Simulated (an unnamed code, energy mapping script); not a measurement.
# GdAg2: exchange couplings from total energies, part 2 of 3

Aim: the exchange couplings of GdAg2 from the energies of a few collinear orders, and the ordering temperature that they give.

PBE with U = 6 eV on Gd f, ortho-atomic projectors; plane waves, U on orthogonalised atomic orbitals unless named otherwise, collinear spin, no spin–orbit coupling.

So far. Step 4 (Run 1 (parallel; cell A, 6 atoms)): The run ends ferromagnetic.

## 5. Order 2: compensated +−, cell A of 6 atoms

This order reverses 2 of the 4 neighbours at 3.74 Å, 4 of the 4 neighbours at 5.29 Å and 4 of the 8 neighbours at 5.37 Å, counted for an average magnetic atom.

input.yaml

```yaml
crystal:
  lattice:
    - [3.743, 0.0, 0.0]
    - [-1.8715, 1.8715, 4.676]
    - [0.0, -7.486, 0.0]
  atoms:
    - { symbol: Gd, position: [0.0, 0.0, 0.5], spin: 7.0 }
    - { symbol: Gd, position: [0.0, 0.0, 0.0], spin: -7.0 }
    - { symbol: Ag, position: [0.327, 0.654, 0.6635] }
    - { symbol: Ag, position: [0.327, 0.654, 0.1635] }
    - { symbol: Ag, position: [0.673, 0.346, 0.8365] }
    - { symbol: Ag, position: [0.673, 0.346, 0.3365] }
magnetization:
  spin_polarized: true
kpoints:
  mp_grid: { grid: [11, 11, 6] }
hamiltonian:
  xc: pbe
  hubbard:
    sites:
      - { species: Gd, l: f, u_eff: 6.0 }
      - { site: 0, l: f, u_eff: 6.0, starting_ns: [{ spin: up, occupation_matrix: gd1_major }, { spin: down, occupation_matrix: gd1_minor }] }
      - { site: 1, l: f, u_eff: 6.0, starting_ns: [{ spin: up, occupation_matrix: gd1_minor }, { spin: down, occupation_matrix: gd1_major }] }
    projectors: ortho-atomic
    occupation_matrices:
      gd1_major:
        matrix:
          - [0.999, 0.0, 0.0, 0.0, 0.0, 0.0, 0.0]
          - [0.0, 0.999, 0.0, 0.0, 0.0, 0.0, 0.0]
          - [0.0, 0.0, 0.999, 0.0, 0.0, 0.0, 0.0]
          - [0.0, 0.0, 0.0, 0.999, 0.0, 0.0, 0.0]
          - [0.0, 0.0, 0.0, 0.0, 0.999, 0.0, 0.0]
          - [0.0, 0.0, 0.0, 0.0, 0.0, 0.999, 0.0]
          - [0.0, 0.0, 0.0, 0.0, 0.0, 0.0, 0.999]
      gd1_minor:
        matrix:
          - [0.003, 0.0, 0.0, 0.0, 0.0, 0.0, 0.0]
          - [0.0, 0.003, 0.0, 0.0, 0.0, 0.001, 0.0]
          - [0.0, 0.0, 0.003, 0.0, 0.0, 0.0, -0.001]
          - [0.0, 0.0, 0.0, 0.002, 0.0, 0.0, 0.0]
          - [0.0, 0.0, 0.0, 0.0, 0.003, 0.0, 0.0]
          - [0.0, 0.001, 0.0, 0.0, 0.0, 0.003, 0.0]
          - [0.0, 0.0, -0.001, 0.0, 0.0, 0.0, 0.003]
scf:
  occupations: { method: fermi_dirac, width: 0.1 }
output:
  eigenvalues: true
  write_density: true
  write_potential: true
  elf: true
  volumetric_format: npy
```

On the command line:

```bash
dft run input.yaml --threads 4 --pin off --max-ram 8192MiB --backend cpu --events-out ev --progress --plain --runs-dir out
```

Numbers of over 12 decimals in the logs are rounded to 6 here.

The log of the run:

```text
[...]
Crystal: 6 atoms, lattice volume = 131.022 Å³
Basis set: ecut = 420 eV, 2555 PW (Γ)
Bands: 76, of which v1, the nominal top of the filled ones, is band 56 counted from 1 (55 counted from 0)
Symmetry: 4 space group operations
[...]
k-points: 204 of 726
[...]
Starting moments: Σ|m| = 14 μB on 2 of 6 sites
Starting magnetic order: antiferromagnet; a translation exchanges its spin sublattices: spin-degenerate at every k-point
[...]
SCF iter   1: F=—  HF=-49035.695899 eV  |F-HF|=—  |Δ(HF+E_count)|=         —  Δρ=8.26e-2 (↑8.26e-2 ↓8.26e-2)  dr2=4.31e1  dr2_m=9.67e-1  M=0.000 μB ∫|m|=14.751 μB  β_m=1.00  ethr=3.10e-3  ⟨swp⟩=5.4  Hψ=48109  notcnv=0  defer=180
[...]
SCF iter  13: F=-49028.122582 eV  HF=-49028.122582 eV  |F-HF|=1.78e-9  |Δ(HF+E_count)|=   1.45e-8  Δρ=1.10e-6 (↑1.10e-6 ↓1.10e-6)  dr2=4.56e-9  dr2_m=2.37e-10  M=0.000 μB ∫|m|=14.744 μB  ethr=5.22e-11  ⟨swp⟩=1.0  Hψ=40053  notcnv=0
SCF 1 converged in 13 iterations: F = -49028.122582 eV  dr2 = 4.56e-9
[...]
SCF converged after 13 iterations
an eigenvalue changed by more than its tolerance at an iteration that met the thresholds in force, so the SCF went on 1 time: the last check found none over its tolerance
Magnetization: 0.0000 μB (56.0000 up, 56.0000 down)
Absolute magnetization: 14.7561 μB (∫|ρ↑−ρ↓|, with the PAW one-centre terms)
[...]
Per-site moments (μB) at R_I (Å): [(7.130784, 1.261468), (-7.130784, 1.261468), (-0.000972431, 1.242935), (0.000972431, 1.242935), (0.000972431, 1.242935), (-0.000972431, 1.242935)]
Free energy (F): -49028.122582 eV
[...]
Internal energy: -49028.029512 eV  (E = F + TS)
E sigma→0 (E₀):  -49028.076047 eV
Entropy (-TS):   -0.093070 eV (-15.512 meV/atom)
Fermi energy:    15.471505 eV
[...]
--- Specified on-site occupations, and those of the state reported ---
  electrons in the specified blocks: 14.0260 specified, 14.0246 found
[...]
--- Band table (eV; the first three rows and the last of 408) ---
  k-point 0 ↑: bands = [... 52 lower, 12.4046, 13.4220, 14.3296, 15.5859, 16.1241, 16.5378, 16.9421, 17.1347, ... 16 higher]
  k-point 1 ↑: bands = [... 52 lower, 11.8836, 13.9111, 14.3784, 15.6083, 16.1649, 16.3524, 16.7895, 17.2435, ... 16 higher]
  k-point 2 ↑: bands = [... 52 lower, 11.4495, 14.3949, 14.5644, 15.5524, 16.0987, 16.1577, 16.6842, 17.4807, ... 16 higher]
  k-point 203 ↓: bands = [... 52 lower, 13.1792, 13.8025, 14.3720, 14.6286, 15.5061, 16.2317, 16.8400, 17.3815, ... 16 higher]
Occupation matrices written to <dir>
```

Wall time 43 s (4 threads of Arm Neoverse V2, shared host); peak memory 2.8 GiB.

Spin moment in the sphere by atom:

```
atom  spin moment in the sphere (μB)
 Gd1                            7.13
 Gd2                           -7.13
 Ag3                            0.00
 Ag4                            0.00
 Ag5                            0.00
 Ag6                            0.00
```

The run ends antiferromagnetic, 4.54 meV a magnetic atom below the parallel order of its cell (energies taken at zero occupation width, not the printed F).

Spin density in the ac plane at fractional y = 0.000, with atoms of Gd within 0.2 Å of it.

Values in e/Å³, 24 rows by 14 columns, each cell a mean:
```
-10  -7  -2   0   0   0   0   0   0   0   0  -1  -3  -8
 -3  -2  -1   0   0   0   0   0   0   0   0   0  -1  -2
  0   0   0   0   0   0   0   0   0   0   0   0   0   0
  0   0   0   0   0   0   0   0   0   0   0   0   0   0
  0   0   0   0   0   0   0   0   0   0   0   0   0   0
  0   0   0   0   0   0   0   0   0   0   0   0   0   0
  0   0   0   0   0   0   0   0   0   0   0   0   0   0
  0   0   0   0   0   0   0   0   0   0   0   0   0   0
  0   0   0   0   0   0   0   0   0   0   0   0   0   0
  1   1   0   0   0   0   0   0   0   0   0   0   0   1
  8   5   2   0   0   0   0   0   0   0   0   0   2   6
 14   9   3   0   0   0   0   0   0   0   0   1   4  11
 10   7   2   0   0   0   0   0   0   0   0   1   3   8
  3   2   1   0   0   0   0   0   0   0   0   0   1   2
  0   0   0   0   0   0   0   0   0   0   0   0   0   0
  0   0   0   0   0   0   0   0   0   0   0   0   0   0
  0   0   0   0   0   0   0   0   0   0   0   0   0   0
  0   0   0   0   0   0   0   0   0   0   0   0   0   0
  0   0   0   0   0   0   0   0   0   0   0   0   0   0
  0   0   0   0   0   0   0   0   0   0   0   0   0   0
  0   0   0   0   0   0   0   0   0   0   0   0   0   0
 -1  -1   0   0   0   0   0   0   0   0   0   0   0  -1
 -8  -5  -2   0   0   0   0   0   0   0   0   0  -2  -6
-14  -9  -3   0   0   0   0   0   0   0   0  -1  -4 -11
```
Columns run along a (3.7 Å), rows up along c (7.5 Å). Atoms in or near the plane, at fractional coordinates: Gd at (0.00, 0.50), Gd at (0.00, 0.00).

ELF in the ac plane at fractional y = 0.000, with atoms of Gd within 0.2 Å of it. It is the smooth field of the valence electrons, not physical close to the nuclei.

Values, 24 rows by 14 columns, each cell a mean:
```
0.53 0.73 0.82 0.66 0.30 0.09 0.11 0.14 0.10 0.12 0.37 0.75 0.82 0.68
0.81 0.82 0.76 0.49 0.20 0.12 0.20 0.25 0.17 0.12 0.25 0.60 0.78 0.82
0.65 0.60 0.45 0.22 0.15 0.22 0.33 0.36 0.30 0.19 0.15 0.29 0.49 0.62
0.22 0.19 0.15 0.16 0.23 0.32 0.36 0.36 0.35 0.30 0.21 0.15 0.16 0.20
0.07 0.09 0.14 0.26 0.33 0.35 0.33 0.32 0.33 0.35 0.32 0.22 0.13 0.08
0.10 0.14 0.24 0.35 0.37 0.34 0.30 0.29 0.31 0.35 0.37 0.32 0.21 0.12
0.08 0.11 0.19 0.31 0.36 0.34 0.31 0.30 0.32 0.35 0.35 0.27 0.16 0.10
0.12 0.11 0.12 0.18 0.27 0.34 0.35 0.35 0.35 0.33 0.25 0.15 0.11 0.11
0.49 0.43 0.31 0.18 0.17 0.26 0.35 0.37 0.33 0.23 0.16 0.21 0.34 0.45
0.81 0.78 0.67 0.38 0.17 0.15 0.25 0.30 0.22 0.14 0.19 0.49 0.71 0.79
0.67 0.78 0.82 0.62 0.27 0.10 0.13 0.17 0.12 0.12 0.34 0.71 0.83 0.76
0.23 0.59 0.82 0.69 0.33 0.09 0.09 0.11 0.08 0.12 0.42 0.77 0.80 0.50
0.53 0.73 0.82 0.66 0.30 0.09 0.11 0.14 0.10 0.12 0.37 0.75 0.82 0.68
0.81 0.82 0.76 0.49 0.20 0.12 0.20 0.25 0.17 0.12 0.25 0.60 0.78 0.82
0.65 0.60 0.45 0.22 0.15 0.22 0.33 0.36 0.30 0.19 0.15 0.29 0.49 0.62
0.22 0.19 0.15 0.16 0.23 0.32 0.36 0.36 0.35 0.30 0.21 0.15 0.16 0.20
0.07 0.09 0.14 0.26 0.33 0.35 0.33 0.32 0.33 0.35 0.32 0.22 0.13 0.08
0.10 0.14 0.24 0.35 0.37 0.34 0.30 0.29 0.31 0.35 0.37 0.32 0.21 0.12
0.08 0.11 0.19 0.31 0.36 0.34 0.31 0.30 0.32 0.35 0.35 0.27 0.16 0.10
0.12 0.11 0.12 0.18 0.27 0.34 0.35 0.35 0.35 0.33 0.25 0.15 0.11 0.11
0.49 0.43 0.31 0.18 0.17 0.26 0.35 0.37 0.33 0.23 0.16 0.21 0.34 0.45
0.81 0.78 0.67 0.38 0.17 0.15 0.25 0.30 0.22 0.14 0.19 0.49 0.71 0.79
0.67 0.78 0.82 0.62 0.27 0.10 0.13 0.17 0.12 0.12 0.34 0.71 0.83 0.76
0.23 0.59 0.82 0.69 0.33 0.09 0.09 0.11 0.08 0.12 0.42 0.77 0.80 0.50
```
Columns run along a (3.7 Å), rows up along c (7.5 Å). Atoms in or near the plane, at fractional coordinates: Gd at (0.00, 0.50), Gd at (0.00, 0.00).

## 6. Run 3 (parallel; cell B, 6 atoms)

The parallel order again, as the reference for this cell.

This run holds the same structure in another cell (a 3.743 → 5.293 Å, b 5.373 → 5.293 Å, c 7.486 → 5.373 Å, α 110.4 → 90.0°, β 90.0 → 119.5°, γ 110.4 → 90.0°).

input.yaml

```yaml
crystal:
  lattice:
    - [-3.743, 3.743, 0.0]
    - [3.743, 3.743, 0.0]
    - [1.8715, -1.8715, -4.676]
  atoms:
    - { symbol: Gd, position: [0.0, 0.0, 0.0], spin: 7.0 }
    - { symbol: Gd, position: [0.5, 0.5, 0.0], spin: 7.0 }
    - { symbol: Ag, position: [0.673, 0.0, 0.346] }
    - { symbol: Ag, position: [0.173, 0.5, 0.346] }
    - { symbol: Ag, position: [0.327, 0.0, 0.654] }
    - { symbol: Ag, position: [0.827, 0.5, 0.654] }
magnetization:
  spin_polarized: true
kpoints:
  mp_grid: { grid: [9, 7, 9] }
hamiltonian:
  xc: pbe
  hubbard:
    sites:
      - { species: Gd, l: f, u_eff: 6.0 }
      - { site: 0, l: f, u_eff: 6.0, starting_ns: [{ spin: up, occupation_matrix: gd1_major }, { spin: down, occupation_matrix: gd1_minor }] }
      - { site: 1, l: f, u_eff: 6.0, starting_ns: [{ spin: up, occupation_matrix: gd1_major }, { spin: down, occupation_matrix: gd1_minor }] }
    projectors: ortho-atomic
    occupation_matrices:
      gd1_major:
        matrix:
          - [0.999, 0.0, 0.0, 0.0, 0.0, 0.0, 0.0]
          - [0.0, 0.999, 0.0, 0.0, 0.0, 0.0, 0.0]
          - [0.0, 0.0, 0.999, 0.0, 0.0, 0.0, 0.0]
          - [0.0, 0.0, 0.0, 0.999, 0.0, 0.0, 0.0]
          - [0.0, 0.0, 0.0, 0.0, 0.999, 0.0, 0.0]
          - [0.0, 0.0, 0.0, 0.0, 0.0, 0.999, 0.0]
          - [0.0, 0.0, 0.0, 0.0, 0.0, 0.0, 0.999]
      gd1_minor:
        matrix:
          - [0.003, 0.0, 0.0, 0.0, 0.0, 0.0, 0.0]
          - [0.0, 0.003, 0.0, 0.0, 0.0, 0.001, 0.0]
          - [0.0, 0.0, 0.003, 0.0, 0.0, 0.0, -0.001]
          - [0.0, 0.0, 0.0, 0.002, 0.0, 0.0, 0.0]
          - [0.0, 0.0, 0.0, 0.0, 0.003, 0.0, 0.0]
          - [0.0, 0.001, 0.0, 0.0, 0.0, 0.003, 0.0]
          - [0.0, 0.0, -0.001, 0.0, 0.0, 0.0, 0.003]
scf:
  occupations: { method: fermi_dirac, width: 0.1 }
output:
  eigenvalues: true
```

The log of the run:

```text
[...]
Crystal: 6 atoms, lattice volume = 131.022 Å³
Basis set: ecut = 420 eV, 2559 PW (Γ)
Bands: 76, of which v1, the nominal top of the filled ones, is band 56 counted from 1 (55 counted from 0)
Symmetry: 16 space group operations
[...]
k-points: 100 of 567
[...]
Starting moments: Σ|m| = 14 μB on 2 of 6 sites
[...]
k-point 1 ↑: bands = [... 52 lower, 10.8330, 10.9477, 10.9477, 11.1612, 11.2051, 11.2321, 11.5008, 13.0370, ... 16 higher]
  k-point 2 ↑: bands = [... 52 lower, 10.9470, 10.9832, 10.9833, 11.1177, 11.2053, 11.2319, 11.4545, 13.0448, ... 16 higher]
  k-point 99 ↓: bands = [... 52 lower, 17.6990, 17.8275, 18.1305, 18.1676, 18.1853, 18.1862, 18.2272, 18.2357, ... 16 higher]
Occupation matrices written to <dir>
[key lines of the parts left out:]
SCF converged after 13 iterations
Magnetization: 14.5715 μB (63.2858 up, 48.7142 down)
Free energy (F): -49028.112426 eV
Fermi energy:    15.463149 eV
```

It took 34 s on 4 threads; peak memory 1.7 GiB.

The run ends ferromagnetic. For each magnetic atom its energy differs from the parallel run of the first cell by -0.10 meV, an error that one common reference would have brought in.

## 7. Run 4 (compensated +−; cell B, 6 atoms)

This order reverses 4 of the 4 neighbours at 3.74 Å, 0 of the 4 neighbours at 5.29 Å and 4 of the 8 neighbours at 5.37 Å, counted for an average magnetic atom.

input.yaml: that of step 6 with these lines changed.

```diff
@@ -7,3 +7,3 @@
     - { symbol: Gd, position: [0.0, 0.0, 0.0], spin: 7.0 }
-    - { symbol: Gd, position: [0.5, 0.5, 0.0], spin: 7.0 }
+    - { symbol: Gd, position: [0.5, 0.5, 0.0], spin: -7.0 }
     - { symbol: Ag, position: [0.673, 0.0, 0.346] }
@@ -22,3 +22,3 @@
       - { site: 0, l: f, u_eff: 6.0, starting_ns: [{ spin: up, occupation_matrix: gd1_major }, { spin: down, occupation_matrix: gd1_minor }] }
-      - { site: 1, l: f, u_eff: 6.0, starting_ns: [{ spin: up, occupation_matrix: gd1_major }, { spin: down, occupation_matrix: gd1_minor }] }
+      - { site: 1, l: f, u_eff: 6.0, starting_ns: [{ spin: up, occupation_matrix: gd1_minor }, { spin: down, occupation_matrix: gd1_major }] }
     projectors: ortho-atomic
```

The log of the run:

```text
[...]
Crystal: 6 atoms, lattice volume = 131.022 Å³
Basis set: ecut = 420 eV, 2559 PW (Γ)
Bands: 76, of which v1, the nominal top of the filled ones, is band 56 counted from 1 (55 counted from 0)
Symmetry: 8 space group operations
[...]
k-points: 100 of 567
[...]
Starting moments: Σ|m| = 14 μB on 2 of 6 sites
[...]
k-point 1 ↑: bands = [... 52 lower, 13.1738, 14.0958, 14.1774, 15.1759, 16.0072, 16.5544, 17.1113, 17.3269, ... 16 higher]
  k-point 2 ↑: bands = [... 52 lower, 13.1799, 13.5073, 14.4798, 14.6961, 16.0271, 16.3241, 17.5298, 17.6126, ... 16 higher]
  k-point 99 ↓: bands = [... 52 lower, 12.7037, 13.4823, 13.9950, 14.9290, 15.5780, 16.1511, 16.5719, 17.4079, ... 16 higher]
Occupation matrices written to <dir>
[key lines of the parts left out:]
SCF converged after 13 iterations
Magnetization: 0.0000 μB (56.0000 up, 56.0000 down)
Free energy (F): -49028.124775 eV
Fermi energy:    15.468041 eV
```

Wall time 21 s (4 threads); peak memory 1.6 GiB; 83 s of CPU time.

The run ends antiferromagnetic, 8.02 meV a magnetic atom below the parallel order of its cell (energies taken at zero occupation width, not the printed F).

## 8. Parallel start in cell C (6 atoms)

A new cell needs its own zero of energy.

This run holds the same structure in another cell (a 5.293 → 3.743 Å, b 5.293 → 3.743 Å, c 5.373 → 9.352 Å, β 119.5 → 90.0°).

input.yaml: that of step 7 with these lines changed.

```diff
@@ -2,12 +2,12 @@
   lattice:
-    - [-3.743, 3.743, 0.0]
-    - [3.743, 3.743, 0.0]
-    - [1.8715, -1.8715, -4.676]
+    - [0.0, -3.743, 0.0]
+    - [-3.743, 0.0, 0.0]
+    - [0.0, 0.0, -9.352]
   atoms:
+    - { symbol: Gd, position: [0.5, 0.5, 0.5], spin: 7.0 }
     - { symbol: Gd, position: [0.0, 0.0, 0.0], spin: 7.0 }
-    - { symbol: Gd, position: [0.5, 0.5, 0.0], spin: -7.0 }
-    - { symbol: Ag, position: [0.673, 0.0, 0.346] }
-    - { symbol: Ag, position: [0.173, 0.5, 0.346] }
-    - { symbol: Ag, position: [0.327, 0.0, 0.654] }
-    - { symbol: Ag, position: [0.827, 0.5, 0.654] }
+    - { symbol: Ag, position: [0.5, 0.5, 0.173] }
+    - { symbol: Ag, position: [0.0, 0.0, 0.673] }
+    - { symbol: Ag, position: [0.5, 0.5, 0.827] }
+    - { symbol: Ag, position: [0.0, 0.0, 0.327] }
 magnetization:
@@ -15,3 +15,3 @@
 kpoints:
-  mp_grid: { grid: [9, 7, 9] }
+  mp_grid: { grid: [10, 10, 4] }
 hamiltonian:
@@ -22,3 +22,3 @@
       - { site: 0, l: f, u_eff: 6.0, starting_ns: [{ spin: up, occupation_matrix: gd1_major }, { spin: down, occupation_matrix: gd1_minor }] }
-      - { site: 1, l: f, u_eff: 6.0, starting_ns: [{ spin: up, occupation_matrix: gd1_minor }, { spin: down, occupation_matrix: gd1_major }] }
+      - { site: 1, l: f, u_eff: 6.0, starting_ns: [{ spin: up, occupation_matrix: gd1_major }, { spin: down, occupation_matrix: gd1_minor }] }
     projectors: ortho-atomic
```

The log of the run:

```text
[...]
Crystal: 6 atoms, lattice volume = 131.022 Å³
Basis set: ecut = 420 eV, 2535 PW (Γ)
Bands: 76, of which v1, the nominal top of the filled ones, is band 56 counted from 1 (55 counted from 0)
Symmetry: 32 space group operations
[...]
k-points: 63 of 400
[...]
Starting moments: Σ|m| = 14 μB on 2 of 6 sites
[...]
k-point 1 ↑: bands = [... 52 lower, 10.8639, 10.9519, 10.9519, 10.9994, 10.9994, 11.0845, 11.3781, 11.4960, ... 16 higher]
  k-point 2 ↑: bands = [... 52 lower, 10.9758, 10.9758, 10.9883, 10.9883, 10.9883, 10.9883, 11.4399, 11.4399, ... 16 higher]
  k-point 62 ↓: bands = [... 52 lower, 18.1806, 18.1806, 18.1906, 18.1906, 18.1906, 18.1906, 18.2053, 18.2053, ... 16 higher]
Occupation matrices written to <dir>
[key lines of the parts left out:]
SCF converged after 13 iterations
Magnetization: 14.6046 μB (63.3023 up, 48.6977 down)
Free energy (F): -49028.109517 eV
Fermi energy:    15.468081 eV
```

Elapsed: 23 s, on 4 threads; peak memory 1.3 GiB; 89 s of CPU time.

The run ends ferromagnetic. For each magnetic atom its energy differs from the parallel run of the first cell by 1.57 meV, an error that one common reference would have brought in.

## 9. Run 6 (compensated +−; cell C, 6 atoms)

This order reverses 0 of the 4 neighbours at 3.74 Å, 0 of the 4 neighbours at 5.29 Å and 8 of the 8 neighbours at 5.37 Å, counted for an average magnetic atom.

input.yaml: that of step 8 with these lines changed.

```diff
@@ -7,3 +7,3 @@
     - { symbol: Gd, position: [0.5, 0.5, 0.5], spin: 7.0 }
-    - { symbol: Gd, position: [0.0, 0.0, 0.0], spin: 7.0 }
+    - { symbol: Gd, position: [0.0, 0.0, 0.0], spin: -7.0 }
     - { symbol: Ag, position: [0.5, 0.5, 0.173] }
@@ -22,3 +22,3 @@
       - { site: 0, l: f, u_eff: 6.0, starting_ns: [{ spin: up, occupation_matrix: gd1_major }, { spin: down, occupation_matrix: gd1_minor }] }
-      - { site: 1, l: f, u_eff: 6.0, starting_ns: [{ spin: up, occupation_matrix: gd1_major }, { spin: down, occupation_matrix: gd1_minor }] }
+      - { site: 1, l: f, u_eff: 6.0, starting_ns: [{ spin: up, occupation_matrix: gd1_minor }, { spin: down, occupation_matrix: gd1_major }] }
     projectors: ortho-atomic
```

The log of the run:

```text
[...]
Crystal: 6 atoms, lattice volume = 131.022 Å³
Basis set: ecut = 420 eV, 2535 PW (Γ)
Bands: 76, of which v1, the nominal top of the filled ones, is band 56 counted from 1 (55 counted from 0)
Symmetry: 16 space group operations
[...]
k-points: 63 of 400
[...]
Starting moments: Σ|m| = 14 μB on 2 of 6 sites
[...]
k-point 1 ↑: bands = [... 52 lower, 11.4752, 12.4985, 14.0488, 15.6817, 16.4869, 17.2220, 17.2220, 17.7377, ... 16 higher]
  k-point 2 ↑: bands = [... 52 lower, 11.4424, 13.2535, 13.4199, 15.6822, 16.4859, 17.3748, 17.3748, 17.9051, ... 16 higher]
  k-point 62 ↓: bands = [... 52 lower, 13.3293, 14.4904, 14.4904, 14.6915, 14.6915, 16.1392, 16.5122, 18.1315, ... 16 higher]
Occupation matrices written to <dir>
[key lines of the parts left out:]
SCF converged after 12 iterations
Magnetization: -0.0000 μB (56.0000 up, 56.0000 down)
Free energy (F): -49028.110458 eV
Fermi energy:    15.450666 eV
```

Run time: 21 s. Hardware: 4 threads; peak memory 1.3 GiB.

The run ends antiferromagnetic, 0.90 meV a magnetic atom above the parallel order of its cell (energies taken at zero occupation width, not the printed F).

(Part 2 of 3 ends here.)

[Logs and program files are shortened in this print: banners, set-up blocks, solver, clock and traceback lines can be left out without a mark of their own.]

[Logs are printed without paths, hosts, clocks, repeated set-up lines and the standing remarks that a program may print on its own settings, such as how far it seeks lower states.]

[Hosts, paths, dates, database ids (printed as entryN), source tags and the programs' standing remarks are cut or masked in the printed files.]

[Where a cell is said to come from a database of computed structures, the database is the Materials Project.]
